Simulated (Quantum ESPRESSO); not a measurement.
## FeAgO2: magnetism against volume

How does volume change the magnetic state of FeAgO2?

Calculated with Quantum ESPRESSO 7.5; PBE with U = 4.5 eV on Fe d (ortho-atomic projectors); plane waves with GBRV 1.5 PBE potentials, no spin-orbit coupling.

This is a report of a sequence of runs, with most program output left out.

## Step 1: The structure

The structure is trigonal, space group R-3m (No. 166). Conventional cell: a = 3.039 Å, b = 3.039 Å, c = 18.590 Å, α = 90.00°, β = 90.00°, γ = 120.00°. Nearest to Fe lie 6 O at 2.04 Å. Ag has 2 O at 2.07 Å nearest. Nearest to O lie 3 Fe at 2.04 Å and 1 Ag at 2.07 Å. Farther neighbours and most contacts between anions are not listed.

The cell comes from the Crystallography Open Database.

## Step 2: Volume 0.92, ferro +

All lengths scale alike; the factor is that of the volume. Atoms keep their fractional places. Seeded atoms are those given a starting moment.

The input, pw.in:

```
&CONTROL
  calculation = 'scf'
  prefix = 'pwscf'
  outdir = './tmp'
  pseudo_dir = './pseudo'
  disk_io = 'nowf'
  tprnfor = .true.
  tstress = .true.
/
&SYSTEM
  ibrav = 0
  celldm(1) = 8
  nat = 4
  ntyp = 3
  ecutwfc = 40
  ecutrho = 280
  nbnd = 34
  occupations = 'smearing'
  smearing = 'fd'
  degauss = 0.00367493
  nspin = 2
  starting_magnetization(1) = 0.25
  starting_magnetization(2) = 0
  starting_magnetization(3) = 0
/
&ELECTRONS
  conv_thr = 8d-09
  electron_maxstep = 150
  mixing_beta = 0.3
/
ATOMIC_SPECIES
Fe     55.8450 fe_pbe_v1.5.uspp.F.UPF
Ag    107.8682 ag_pbe_v1.4.uspp.F.UPF
O      15.9990 o_pbe_v1.2.uspp.F.UPF
CELL_PARAMETERS alat
   0.3491026541841    0.2015545113574    1.4236272451991
  -0.3491026541841    0.2015545113574    1.4236272451991
   0.0000000000000   -0.4031090227383    1.4236272451991
ATOMIC_POSITIONS crystal
Fe      0.5000000000    0.5000000000    0.5000000000
Ag      0.0000000000    0.0000000000    0.0000000000
O       0.1112000000    0.1112000000    0.1112000000
O       0.8888000000    0.8888000000    0.8888000000
K_POINTS automatic
8 8 8 0 0 0
HUBBARD {ortho-atomic}
U Fe-3d 4.5000
```

On the command line:

```sh
OMP_NUM_THREADS=1 mpirun -n 4 pw.x -nk 4 -in pw.in > pw.out
```

Elapsed: 4 min, on 4 MPI ranks of Arm Neoverse V1, shared host; peak memory 0.67 GiB; 16 min of CPU time.

Spin moment in the atom's sphere by atom:

```csv
atom,spin moment in the atom's sphere (μB)
Fe1,3.95
Ag2,0.04
O3,0.28
O4,0.28
```

Numbers from this step:

```
smearing term TS       : 1.82e-6 eV
pressure               : 23.84 GPa
magnetization          : 5 μB
absolute magnetization : 5.002 μB
final state            : ferromagnetic
```

## Step 3: Volume 0.92, antiferro q=(1/2,1/2,1/2) +-

The wavevector q is in fractions of the reciprocal vectors of the crystal's primitive cell, as the cells of these inputs are built from it; moments change sign between cells as cos(2π q·R).

The input, pw.in:

```
&CONTROL
  calculation = 'scf'
  prefix = 'pwscf'
  outdir = './tmp'
  pseudo_dir = './pseudo'
  disk_io = 'nowf'
  tprnfor = .true.
  tstress = .true.
/
&SYSTEM
  ibrav = 0
  celldm(1) = 8
  nat = 8
  ntyp = 4
  ecutwfc = 40
  ecutrho = 280
  nbnd = 60
  occupations = 'smearing'
  smearing = 'fd'
  degauss = 0.00367493
  nspin = 2
  starting_magnetization(1) = 0.25
  starting_magnetization(2) = -0.25
  starting_magnetization(3) = 0
  starting_magnetization(4) = 0
/
&ELECTRONS
  conv_thr = 1.6d-08
  electron_maxstep = 150
  mixing_beta = 0.3
/
ATOMIC_SPECIES
Fe1    55.8450 fe_pbe_v1.5.uspp.F.UPF
Fe2    55.8450 fe_pbe_v1.5.uspp.F.UPF
Ag    107.8682 ag_pbe_v1.4.uspp.F.UPF
O      15.9990 o_pbe_v1.2.uspp.F.UPF
CELL_PARAMETERS alat
   0.6982053083683    0.4031090227147    2.8472544903959
   0.0000000000000    0.4031090227147    2.8472544903959
   0.3491026541841   -0.2015545113810    2.8472544903959
ATOMIC_POSITIONS crystal
Fe1     0.7500000000    0.5000000000    0.5000000000
Fe2     0.2500000000    0.5000000000    0.5000000000
Ag      0.0000000000    0.0000000000    0.0000000000
Ag      0.5000000000    0.0000000000    0.0000000000
O       0.9444000000    0.1112000000    0.1112000000
O       0.4444000000    0.1112000000    0.1112000000
O       0.5556000000    0.8888000000    0.8888000000
O       0.0556000000    0.8888000000    0.8888000000
K_POINTS automatic
4 8 8 0 0 0
HUBBARD {ortho-atomic}
U Fe1-3d 4.5000
U Fe2-3d 4.5000
```

The job ended after 16 min (4 MPI ranks; peak memory 2.9 GiB).

Residual by cycle:

cycle, log10 residual and a bar:
```
        1        3.0 ###########################
        2        3.4 ##############################
        3        2.3 #####################
        4        1.4 ############
        5        1.4 ############
        6        2.2 ###################
        7        1.2 ##########
        8        1.1 #########
        9        1.2 ##########
       10        1.1 ##########
       11        0.5 ####
       12        0.1
```

The run was cut off at its time limit.

After 12 cycles the residual stands at 1.2.

## Step 4: Volume 0.92, no spin polarisation

The input, pw.in:

```
&CONTROL
  calculation = 'scf'
  prefix = 'pwscf'
  outdir = './tmp'
  pseudo_dir = './pseudo'
  disk_io = 'nowf'
  tprnfor = .true.
  tstress = .true.
/
&SYSTEM
  ibrav = 0
  celldm(1) = 8
  nat = 4
  ntyp = 3
  ecutwfc = 40
  ecutrho = 280
  nbnd = 32
  occupations = 'smearing'
  smearing = 'fd'
  degauss = 0.00367493
/
&ELECTRONS
  conv_thr = 8d-09
  electron_maxstep = 150
  mixing_beta = 0.3
/
ATOMIC_SPECIES
Fe     55.8450 fe_pbe_v1.5.uspp.F.UPF
Ag    107.8682 ag_pbe_v1.4.uspp.F.UPF
O      15.9990 o_pbe_v1.2.uspp.F.UPF
CELL_PARAMETERS alat
   0.3491026541841    0.2015545113574    1.4236272451991
  -0.3491026541841    0.2015545113574    1.4236272451991
   0.0000000000000   -0.4031090227383    1.4236272451991
ATOMIC_POSITIONS crystal
Fe      0.5000000000    0.5000000000    0.5000000000
Ag      0.0000000000    0.0000000000    0.0000000000
O       0.1112000000    0.1112000000    0.1112000000
O       0.8888000000    0.8888000000    0.8888000000
K_POINTS automatic
8 8 8 0 0 0
HUBBARD {ortho-atomic}
U Fe-3d 4.5000
```

Wall time 77 s (4 MPI ranks); peak memory 0.39 GiB.

Read from the output:

| Quantity | Value |
| --- | --- |
| smearing term TS | 0.03819 eV |
| pressure | 0.2295 GPa |
| final state | non-magnetic (no spin polarisation) |

## Step 5: Volume 1.04, no spin polarisation

pw.in: that of step 4 with these lines changed.

```diff
@@ -31,5 +31,5 @@
 CELL_PARAMETERS alat
-   0.3491026541841    0.2015545113574    1.4236272451991
-  -0.3491026541841    0.2015545113574    1.4236272451991
-   0.0000000000000   -0.4031090227383    1.4236272451991
+   0.3636651249217    0.2099621577579    1.4830124427970
+  -0.3636651249217    0.2099621577579    1.4830124427970
+   0.0000000000000   -0.4199243155394    1.4830124427970
 ATOMIC_POSITIONS crystal
```

Run time: 44 s. Hardware: 4 MPI ranks; peak memory 0.52 GiB.

Residual by cycle:

cycle, log10 residual and a bar from the least value:
```
        1        2.8 #########################
        2        3.1 ##############################
        3        2.2 ##################
        4        1.6 ##########
        5        1.1 ####
        6        1.1 ####
        7        0.8 
        8        0.8
```

The run was cut off at its time limit.

After 8 cycles the residual stands at 6.3.

## Step 6: The series

The runs not shown differ from these in the moved quantity alone.

Final states:

```csv
volume,ferro +,"antiferro q=(1/2,1/2,1/2) +-",no spin polarisation
0.92,ferromagnetic,-,non-magnetic
0.96,ferromagnetic,-,non-magnetic
1,ferromagnetic,-,-
1.04,-,-,-
1.08,-,-,-
```

Table of largest site moment by volume:

```csv
volume (factor),largest site moment (μB)
0.9200,3.95
0.9600,3.98
1.0000,4.00
1.0400,-
1.0800,-
```

The energy less that of the parallel start by volume:

```csv
volume (factor),energy less that of the parallel start (meV a seeded atom)
0.9200,1885
0.9600,2158
1.0000,-
1.0400,-
1.0800,-
```

Table of energy over the lowest by volume; values in meV an atom:

```csv
volume (factor),ferro +,no spin polarisation
0.9200,95.4,567
0.9600,34.4,574
1.0000,0,-
1.0400,-,-
1.0800,-,-
```

## Step 7: Outcome

```
moment, parallel start       : 3.95 to 4.00 μB
states met from these starts : ferromagnetic
```

What this shows: The moment of the parallel start goes from 3.95 μB at 0.92 to 4.00 μB at 1. The net moment of the cell goes from 5 to 5 μB. The radius of the spheres follows the nearest distance, so part of the change of the site moments is the spheres'. No run of the start antiferro q=(1/2,1/2,1/2) +- finished, so no opposed order was had. Dashes mark runs that did not finish or were not started for lack of time.

[Logs and program files are shortened in this print: banners, set-up blocks, solver, clock and traceback lines can be left out without a mark of their own.]

[Logs are printed without paths, hosts, clocks, repeated set-up lines and the standing remarks that a program may print on its own settings, such as how far it seeks lower states.]

[Hosts, paths, dates, database ids (printed as entryN), source tags and the programs' standing remarks are cut or masked in the printed files.]

[Where a cell is said to come from a database of computed structures, the database is the Materials Project.]
